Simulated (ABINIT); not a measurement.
**SnS (Pnma): changed settings of a GW run in ABINIT**

Aim: change inputs of a GW run on SnS (Pnma) and see what moves.

Calculated with ABINIT 10.8.3; PBE and many-body steps on it, plane waves.

## Step 1: Starting point

The structure is orthorhombic, space group Pnma (No. 62). The conventional cell has a = 11.200 Å, b = 3.987 Å, c = 4.334 Å, α = 90.00°, β = 90.00°, γ = 90.00°. Nearest to Sn lie 3 S at 2.63 to 2.67 Å. Nearest to S lie 3 Sn at 2.63 to 2.67 Å. Farther neighbours and most contacts between anions are not listed.

The cell and positions come from the Crystallography Open Database and are kept as given unless a step says otherwise.

## Step 2: Screening, 1×4×2 mesh, 159 bands, screening to 108.8 eV

This step: ABINIT 10.8.3; RPA screening on PBE, plane waves, norm-conserving pseudopotentials.

The RPA dielectric matrix is built and inverted for each q.

run.abi

```
acell 3*1.0 Angstrom
rprim 
  11.200000000000 0.000000000000 0.000000000000
  0.000000000000 3.987000000000 0.000000000000
  0.000000000000 0.000000000000 4.334000000000
ntypat 2
znucl 50 16
natom 8
typat 1 1 1 1 2 2 2 2
xred 
  0.119400000000 0.250000000000 0.119800000000
  0.380600000000 0.750000000000 0.619800000000
  0.619400000000 0.250000000000 0.380200000000
  0.880600000000 0.750000000000 0.880200000000
  0.850800000000 0.250000000000 0.479300000000
  0.649200000000 0.750000000000 0.979300000000
  0.350800000000 0.250000000000 0.020700000000
  0.149200000000 0.750000000000 0.520700000000
pp_dirpath "pseudos"
pseudos "Sn.upf, S.upf"
ecut 32
ngkpt 1 4 2
nshiftk 1
shiftk 0 0 0
kptopt 1
chksymbreak 0
istwfk *1
occopt 1
irdwfk 1
optdriver 3
nband 159
ecuteps 4
inclvkb 2
awtr 1
symchi 1
indata_prefix "in"
outdata_prefix "out"
tmpdata_prefix "tmp"
```

Started as:

```
$ OMP_NUM_THREADS=1 mpirun -n 16 abinit run.abi > log
```

Output:

```text
.Version 10.8.3 of ABINIT. v10.8.2 released Aug 2026.

 Symmetries : space group Pn m a (# 62); Bravais oP (primitive ortho.)
[... echo of the input left out ...]
== DATASET  1 ==================================================================
-   mpi_nproc: 16, omp_nthreads: 1 (-1 if OMP is not activated)

--- !DatasetInfo
iteration_state: {dtset: 1, }
dimensions: {natom: 8, nkpt: 6, mband: 159, nsppol: 1, nspinor: 1, nspden: 1, mpw: 11315, }
cutoff_energies: {ecut:  32.0, pawecutdg:  -1.0, }
electrons: {nelect:   8.00000000E+01, charge:   0.00000000E+00, occopt:   1.00000000E+00, tsmear:   1.00000000E-02, }

 SCREENING: Calculation of the susceptibility and dielectric matrices

 Based on a program developped by R.W. Godby, V. Olevano, G. Onida, and L. Reining.
 Incorporated in ABINIT by V. Olevano, G.-M. Rignanese, and M. Torrent.
.Using double precision arithmetic ; gwpc =  8

[... cell and pseudopotentials left out ...]
--------------------------------------------------------------------------------

 ==== K-mesh for the wavefunctions ====
 Number of points in the irreducible wedge :     6
[... list of points left out ...]
 Together with  8 symmetry operations and time-reversal symmetry
 yields     8 points in the full Brillouin Zone.

 ==== Q-mesh for the screening function ====
 Number of points in the irreducible wedge :     6
[... list of points left out ...]
 Together with  8 symmetry operations and time-reversal symmetry
 yields     8 points in the full Brillouin Zone.

 setmesh: FFT mesh size selected  =    80x   30x   32
          total number of points  =        76800

 vcoul_init : cutoff-mode = AUXILIARY_FUNCTION
 q-points for optical limit:   1
     1)      0.000010    0.000020    0.000030

- screening: taking advantage of time-reversal symmetry
- Maximum band index for partially occupied states nbvw = 40
- Remaining bands to be divided among processors   nbcw = 119
- Number of bands treated by each node ~7

 Number of electrons calculated from density =   80.0000; Expected =   80.0000
 average of density, n =  0.061255
 r_s =    1.5737
 omega_plasma =   23.8740 [eV]

 calculating chi0 at frequencies [eV] :
  1    0.000000E+00    0.000000E+00
  2    0.000000E+00    2.387403E+01

--------------------------------------------------------------------------------
  q-point number  1        q = ( 0.000000, 0.000000, 0.000000) [r.l.u.]
--------------------------------------------------------------------------------
[... chi0 elements left out ...]
 For q-point:  0.000010 0.000020 0.000030
  dielectric constant =  13.7901
  dielectric constant without local fields =  15.9121

  Average fulfillment of the sum rule on Im[epsilon] for q-point    1 :     58.26  [%]
[... wings left out ...]
  q-point number  2        q = ( 0.000000, 0.250000, 0.000000) [r.l.u.]
--------------------------------------------------------------------------------
[... chi0 elements left out ...]
  Average fulfillment of the sum rule on Im[epsilon] for q-point    2 :     61.96  [%]

 [... 4 further q-points ...]
```

Wall time 2.1 min (16 MPI ranks of Arm Neoverse N1, shared host); peak memory 8.8 GiB; 33 min of CPU time.

Numbers from this step:

| Property | Result |
| --- | --- |
| ε∞ with local fields, on this mesh, along the program's q direction | 13.79 |
| the same without local fields | 15.91 |
| plasma frequency | 23.87 eV |
| plane waves in the screening matrix | 495 |

Local fields lower ε∞ by 13 %. On a Γ-centred mesh this coarse the value itself is usually too large, while a short band sum pulls it down.

## Step 3: Base

The self-energy is evaluated for the states that the input lists, and the levels follow from it, in one-shot runs by the linearised quasiparticle equation.

This step: G0W0 on PBE, plane waves, norm-conserving pseudopotentials.

run.abi, as its differences from that of step 2:

```diff
@@ -29,8 +29,19 @@
 irdwfk 1
-optdriver 3
+optdriver 4
 nband 159
+gwcalctyp 0
+ecutsigx 32
+symsigma 1
+nkptgw 3
+kptgw 
+  0.0000000000 0.0000000000 0.5000000000
+  0.0000000000 0.0000000000 0.0000000000
+  0.0000000000 0.2500000000 0.0000000000
+bdgw 
+  39 42
+  39 42
+  39 42
 ecuteps 4
-inclvkb 2
-awtr 1
-symchi 1
+irdscr 1
+ppmodel 1
 indata_prefix "in"
```

Output:

```text
.Version 10.8.3 of ABINIT. v10.8.2 released Aug 2026.

 Symmetries : space group Pn m a (# 62); Bravais oP (primitive ortho.)
[... echo of the input left out ...]
== DATASET  1 ==================================================================
-   mpi_nproc: 16, omp_nthreads: 1 (-1 if OMP is not activated)

--- !DatasetInfo
iteration_state: {dtset: 1, }
dimensions: {natom: 8, nkpt: 6, mband: 159, nsppol: 1, nspinor: 1, nspden: 1, mpw: 11315, }
cutoff_energies: {ecut:  32.0, pawecutdg:  -1.0, }
electrons: {nelect:   8.00000000E+01, charge:   0.00000000E+00, occopt:   1.00000000E+00, tsmear:   1.00000000E-02, }

 SIGMA: Calculation of the GW corrections

 Based on a program developped by R.W. Godby, V. Olevano, G. Onida, and L. Reining.
 Incorporated in ABINIT by V. Olevano, G.-M. Rignanese, and M. Torrent.
.Using double precision arithmetic ; gwpc =  8

[... cell and pseudopotentials left out ...]
--------------------------------------------------------------------------------

 ==== K-mesh for the wavefunctions ====
 Number of points in the irreducible wedge :     6
[... list of points left out ...]
 Together with  8 symmetry operations and time-reversal symmetry
 yields     8 points in the full Brillouin Zone.

 ==== Q-mesh for screening function ====
 Number of points in the irreducible wedge :     6
[... list of points left out ...]
 Together with  8 symmetry operations and time-reversal symmetry
 yields     8 points in the full Brillouin Zone.

 vcoul_init : cutoff-mode = AUXILIARY_FUNCTION
 q-points for optical limit:   1
     1)      0.000010    0.000020    0.000030
 setmesh: FFT mesh size selected  =   120x   48x   48
          total number of points  =       276480

 Number of electrons calculated from density =   80.0000; Expected =   80.0000
 average of density, n =  0.061255
 r_s =    1.5737
 omega_plasma =   23.8740 [eV]

 === KS Band Gaps ===
  >>>> For spin  1
   Minimum direct gap =   1.4057 [eV], located at k-point      :   0.0000  0.2500  0.0000
   Fundamental gap    =   1.0154 [eV], Top of valence bands at :   0.0000  0.0000  0.5000
                                       Bottom of conduction at :   0.0000  0.0000  0.0000
 SIGMA fundamental parameters:
 PLASMON POLE MODEL  1
 number of plane-waves for SigmaX                11315
 number of plane-waves for SigmaC and W            495
 number of plane-waves for wavefunctions         11315
 number of bands                                   159
 number of independent spin polarizations            1
 number of spinorial components                      1
 number of k-points in IBZ                           6
 number of q-points in IBZ                           6
 number of symmetry operations                       8
 number of k-points in BZ                            8
 number of q-points in BZ                            8
 number of frequencies for dSigma/dE                 9
 frequency step for dSigma/dE [eV]                0.25
 number of omega for Sigma on real axis              0
 max omega for Sigma on real axis  [eV]           0.00
 zcut for avoiding poles [eV]                     0.10

 EPSILON^-1 parameters (SCR file):
 dimension of the eps^-1 matrix on file            495
 dimension of the eps^-1 matrix used               495
 number of plane-waves for wavefunctions         11315
 number of bands                                   159
 number of q-points in IBZ                           6
 number of frequencies                               2
 number of real frequencies                          1
 number of imag frequencies                          1

 matrix elements of self-energy operator (all in [eV])

 Perturbative Calculation

--- !SelfEnergy_ee
iteration_state: {dtset: 1, }
kpoint     : [   0.000,    0.000,    0.500, ]
spin       : 1
KS_gap     :    1.590
QP_gap     :    1.769
Delta_QP_KS:    0.179
data: !SigmaeeData |
     Band     E0 <VxcDFT>   SigX SigC(E0)      Z dSigC/dE  Sig(E)    E-E0       E
       39   4.899 -12.622 -13.648   0.982   0.781  -0.280 -12.657  -0.034   4.865
       40   4.899 -12.622 -13.648   0.982   0.781  -0.280 -12.657  -0.034   4.865
       41   6.489 -10.896  -7.827  -2.887   0.793  -0.261 -10.751   0.145   6.633
       42   6.489 -10.896  -7.827  -2.887   0.793  -0.261 -10.751   0.145   6.633

--- !SelfEnergy_ee
iteration_state: {dtset: 1, }
kpoint     : [   0.000,    0.000,    0.000, ]
spin       : 1
KS_gap     :    1.455
QP_gap     :    1.667
Delta_QP_KS:    0.212
data: !SigmaeeData |
     Band     E0 <VxcDFT>   SigX SigC(E0)      Z dSigC/dE  Sig(E)    E-E0       E
       39   4.194 -12.629 -15.153   2.358   0.764  -0.308 -12.756  -0.127   4.067
       40   4.460 -12.815 -14.973   2.019   0.768  -0.302 -12.922  -0.107   4.353
[...]
--- !SelfEnergy_ee
iteration_state: {dtset: 1, }
kpoint     : [   0.000,    0.250,    0.000, ]
spin       : 1
KS_gap     :    1.406
QP_gap     :    1.673
Delta_QP_KS:    0.267
data: !SigmaeeData |
     Band     E0 <VxcDFT>   SigX SigC(E0)      Z dSigC/dE  Sig(E)    E-E0       E
[...]
40   4.749 -12.906 -14.484   1.422   0.775  -0.290 -13.026  -0.120   4.628
       41   6.155 -10.312  -7.248  -2.879   0.792  -0.263 -10.165   0.147   6.301
       42   6.408 -10.396  -6.888  -3.327   0.793  -0.261 -10.253   0.143   6.551

== END DATASET(S) ==============================================================
================================================================================

 -outvars: echo values of variables after computation  --------
           etotal      0.0000000000E+00
            nband         159
             nkpt           6
          spgroup          62
 [... the other variables as echoed above ...]

 Calculation completed.
```

Run time: 25 s. Hardware: 16 MPI ranks; peak memory 4.7 GiB.

This step gave:

* G0W0 gap on the points computed: 1.155 eV
* starting gap on the mesh: 1.016 eV
* k of the valence top: 0, 0, 0.5
* k of the conduction bottom: 0, 0, 0
* Z at the valence top: 0.781
* Z at the conduction bottom: 0.794
* least direct G0W0 gap on the computed points: 1.667 eV

The gap on the mesh goes from 1.02 eV to 1.15 eV, a correction of +0.14 eV.

## Step 4: Smaller part of the screening matrix

run.abi, as its differences from that of step 3:

```diff
@@ -43,3 +43,3 @@
   39 42
-ecuteps 4
+ecuteps 1
 irdscr 1
```

Output:

```text
.Version 10.8.3 of ABINIT. v10.8.2 released Aug 2026.

 Symmetries : space group Pn m a (# 62); Bravais oP (primitive ortho.)
[... echo of the input left out ...]
== DATASET  1 ==================================================================
-   mpi_nproc: 16, omp_nthreads: 1 (-1 if OMP is not activated)

--- !DatasetInfo
iteration_state: {dtset: 1, }
dimensions: {natom: 8, nkpt: 6, mband: 159, nsppol: 1, nspinor: 1, nspden: 1, mpw: 11315, }
cutoff_energies: {ecut:  32.0, pawecutdg:  -1.0, }
electrons: {nelect:   8.00000000E+01, charge:   0.00000000E+00, occopt:   1.00000000E+00, tsmear:   1.00000000E-02, }

 SIGMA: Calculation of the GW corrections

 Based on a program developped by R.W. Godby, V. Olevano, G. Onida, and L. Reining.
 Incorporated in ABINIT by V. Olevano, G.-M. Rignanese, and M. Torrent.
.Using double precision arithmetic ; gwpc =  8

[... cell and pseudopotentials left out ...]
--------------------------------------------------------------------------------

 ==== K-mesh for the wavefunctions ====
 Number of points in the irreducible wedge :     6
[... list of points left out ...]
 Together with  8 symmetry operations and time-reversal symmetry
 yields     8 points in the full Brillouin Zone.

 ==== Q-mesh for screening function ====
 Number of points in the irreducible wedge :     6
[... list of points left out ...]
 Together with  8 symmetry operations and time-reversal symmetry
 yields     8 points in the full Brillouin Zone.

 vcoul_init : cutoff-mode = AUXILIARY_FUNCTION
 q-points for optical limit:   1
     1)      0.000010    0.000020    0.000030
 setmesh: FFT mesh size selected  =   120x   48x   48
          total number of points  =       276480

 Number of electrons calculated from density =   80.0000; Expected =   80.0000
[...]
number of plane-waves for wavefunctions         11315
 number of bands                                   159
 number of q-points in IBZ                           6
 number of frequencies                               2
 number of real frequencies                          1
 number of imag frequencies                          1

 matrix elements of self-energy operator (all in [eV])

 Perturbative Calculation

--- !SelfEnergy_ee
iteration_state: {dtset: 1, }
kpoint     : [   0.000,    0.000,    0.500, ]
spin       : 1
KS_gap     :    1.590
QP_gap     :    1.638
Delta_QP_KS:    0.048
data: !SigmaeeData |
     Band     E0 <VxcDFT>   SigX SigC(E0)      Z dSigC/dE  Sig(E)    E-E0       E
       39   4.899 -12.622 -13.648   1.191   0.798  -0.253 -12.491   0.132   5.031
       40   4.899 -12.622 -13.648   1.191   0.798  -0.253 -12.491   0.132   5.031
       41   6.489 -10.896  -7.827  -2.846   0.805  -0.242 -10.716   0.180   6.669
[...]
--- !SelfEnergy_ee
iteration_state: {dtset: 1, }
kpoint     : [   0.000,    0.000,    0.000, ]
spin       : 1
KS_gap     :    1.455
QP_gap     :    1.511
Delta_QP_KS:    0.056
data: !SigmaeeData |
     Band     E0 <VxcDFT>   SigX SigC(E0)      Z dSigC/dE  Sig(E)    E-E0       E
[...]
--- !SelfEnergy_ee
iteration_state: {dtset: 1, }
kpoint     : [   0.000,    0.250,    0.000, ]
spin       : 1
KS_gap     :    1.406
QP_gap     :    1.487
Delta_QP_KS:    0.081
data: !SigmaeeData |
     Band     E0 <VxcDFT>   SigX SigC(E0)      Z dSigC/dE  Sig(E)    E-E0       E
[...]
41   6.155 -10.312  -7.248  -2.879   0.803  -0.246 -10.164   0.148   6.303
       42   6.408 -10.396  -6.888  -3.321   0.801  -0.248 -10.246   0.150   6.558

== END DATASET(S) ==============================================================
================================================================================

 -outvars: echo values of variables after computation  --------
           etotal      0.0000000000E+00
            nband         159
             nkpt           6
          spgroup          62
 [... the other variables as echoed above ...]

 Calculation completed.
```

Elapsed: 13 s, on 16 MPI ranks; peak memory 4.2 GiB; 3.5 min of CPU time.

Numbers from this step:

```
G0W0 gap on the points computed              : 0.9910 eV
starting gap on the mesh                     : 1.016 eV
k of the valence top                         : 0, 0, 0.5
k of the conduction bottom                   : 0, 0, 0
Z at the valence top                         : 0.798
Z at the conduction bottom                   : 0.802
least direct G0W0 gap on the computed points : 1.487 eV
```

## Step 5: Scissors in G

run.abi, as its differences from that of step 4:

```diff
@@ -43,5 +43,6 @@
   39 42
-ecuteps 1
+ecuteps 4
 irdscr 1
 ppmodel 1
+mbpt_sciss 1.0 eV
 indata_prefix "in"
```

Output:

```text
.Version 10.8.3 of ABINIT. v10.8.2 released Aug 2026.

 Symmetries : space group Pn m a (# 62); Bravais oP (primitive ortho.)
[... echo of the input left out ...]
== DATASET  1 ==================================================================
-   mpi_nproc: 16, omp_nthreads: 1 (-1 if OMP is not activated)

--- !DatasetInfo
iteration_state: {dtset: 1, }
dimensions: {natom: 8, nkpt: 6, mband: 159, nsppol: 1, nspinor: 1, nspden: 1, mpw: 11315, }
cutoff_energies: {ecut:  32.0, pawecutdg:  -1.0, }
electrons: {nelect:   8.00000000E+01, charge:   0.00000000E+00, occopt:   1.00000000E+00, tsmear:   1.00000000E-02, }

 SIGMA: Calculation of the GW corrections

 Based on a program developped by R.W. Godby, V. Olevano, G. Onida, and L. Reining.
 Incorporated in ABINIT by V. Olevano, G.-M. Rignanese, and M. Torrent.
.Using double precision arithmetic ; gwpc =  8

[... cell and pseudopotentials left out ...]
--------------------------------------------------------------------------------

 ==== K-mesh for the wavefunctions ====
 Number of points in the irreducible wedge :     6
[... list of points left out ...]
 Together with  8 symmetry operations and time-reversal symmetry
 yields     8 points in the full Brillouin Zone.

 ==== Q-mesh for screening function ====
 Number of points in the irreducible wedge :     6
[... list of points left out ...]
 Together with  8 symmetry operations and time-reversal symmetry
 yields     8 points in the full Brillouin Zone.

 vcoul_init : cutoff-mode = AUXILIARY_FUNCTION
 q-points for optical limit:   1
     1)      0.000010    0.000020    0.000030
 setmesh: FFT mesh size selected  =   120x   48x   48
          total number of points  =       276480

 Number of electrons calculated from density =   80.0000; Expected =   80.0000
[...]
number of plane-waves for wavefunctions         11315
 number of bands                                   159
 number of q-points in IBZ                           6
 number of frequencies                               2
 number of real frequencies                          1
 number of imag frequencies                          1

 matrix elements of self-energy operator (all in [eV])

 Perturbative Calculation

--- !SelfEnergy_ee
iteration_state: {dtset: 1, }
kpoint     : [   0.000,    0.000,    0.500, ]
spin       : 1
KS_gap     :    1.590
QP_gap     :    1.855
Delta_QP_KS:    0.265
data: !SigmaeeData |
     Band     E0 <VxcDFT>   SigX SigC(E0)      Z dSigC/dE  Sig(E)    E-E0       E
       39   4.899 -12.622 -13.648   1.075   0.785  -0.273 -12.584   0.038   4.938
       40   4.899 -12.622 -13.648   1.075   0.785  -0.273 -12.584   0.038   4.938
       41   6.489 -10.896  -7.827  -2.944   0.796  -0.256 -10.592   0.304   6.792
[...]
--- !SelfEnergy_ee
iteration_state: {dtset: 1, }
kpoint     : [   0.000,    0.000,    0.000, ]
spin       : 1
KS_gap     :    1.455
QP_gap     :    1.774
Delta_QP_KS:    0.319
data: !SigmaeeData |
     Band     E0 <VxcDFT>   SigX SigC(E0)      Z dSigC/dE  Sig(E)    E-E0       E
[...]
--- !SelfEnergy_ee
iteration_state: {dtset: 1, }
kpoint     : [   0.000,    0.250,    0.000, ]
spin       : 1
KS_gap     :    1.406
QP_gap     :    1.765
Delta_QP_KS:    0.359
data: !SigmaeeData |
     Band     E0 <VxcDFT>   SigX SigC(E0)      Z dSigC/dE  Sig(E)    E-E0       E
[...]
41   6.155 -10.312  -7.248  -2.937   0.795  -0.258 -10.006   0.306   6.461
       42   6.408 -10.396  -6.888  -3.372   0.795  -0.258 -10.084   0.313   6.720

== END DATASET(S) ==============================================================
================================================================================

 -outvars: echo values of variables after computation  --------
           etotal      0.0000000000E+00
            nband         159
             nkpt           6
          spgroup          62
 [... the other variables as echoed above ...]

 Calculation completed.
```

Wall time 34 s (16 MPI ranks); peak memory 5.6 GiB.

Numbers from this step:

```yaml
g0w0_gap_on_the_points_computed: 1.247 eV
starting_gap_on_the_mesh: 1.016 eV
k_of_the_valence_top: 0, 0, 0.5
k_of_the_conduction_bottom: 0, 0, 0
z_at_the_valence_top: 0.785
z_at_the_conduction_bottom: 0.796
least_direct_g0w0_gap_on_the_computed_points: 1.765 eV
```

(Part 1 of 2 ends here.)

[Paths, hosts, dates, memory and timing lines, banners, echoed tables and standing remarks are left out of the program output.]

[Logs are printed without paths, hosts, clocks, repeated set-up lines and the standing remarks that a program may print on its own settings, such as how far it seeks lower states.]

[Runs of the session that timed out or met a known fault of the program may be left out.]

[Hosts, paths, dates, database ids (printed as entryN), source tags and the programs' standing remarks are cut or masked in the printed files.]

[G0W0 gaps are taken among the corrected bands and points alone; a level outside them can change the order at an edge.]

[Where the unnamed code stands beside ABINIT at settings called matched, ABINIT's density can come from a denser mesh and the files from another edition; pairs whose starting gaps differed by over 0.03 eV were left out, so agreement reads better than it is.]
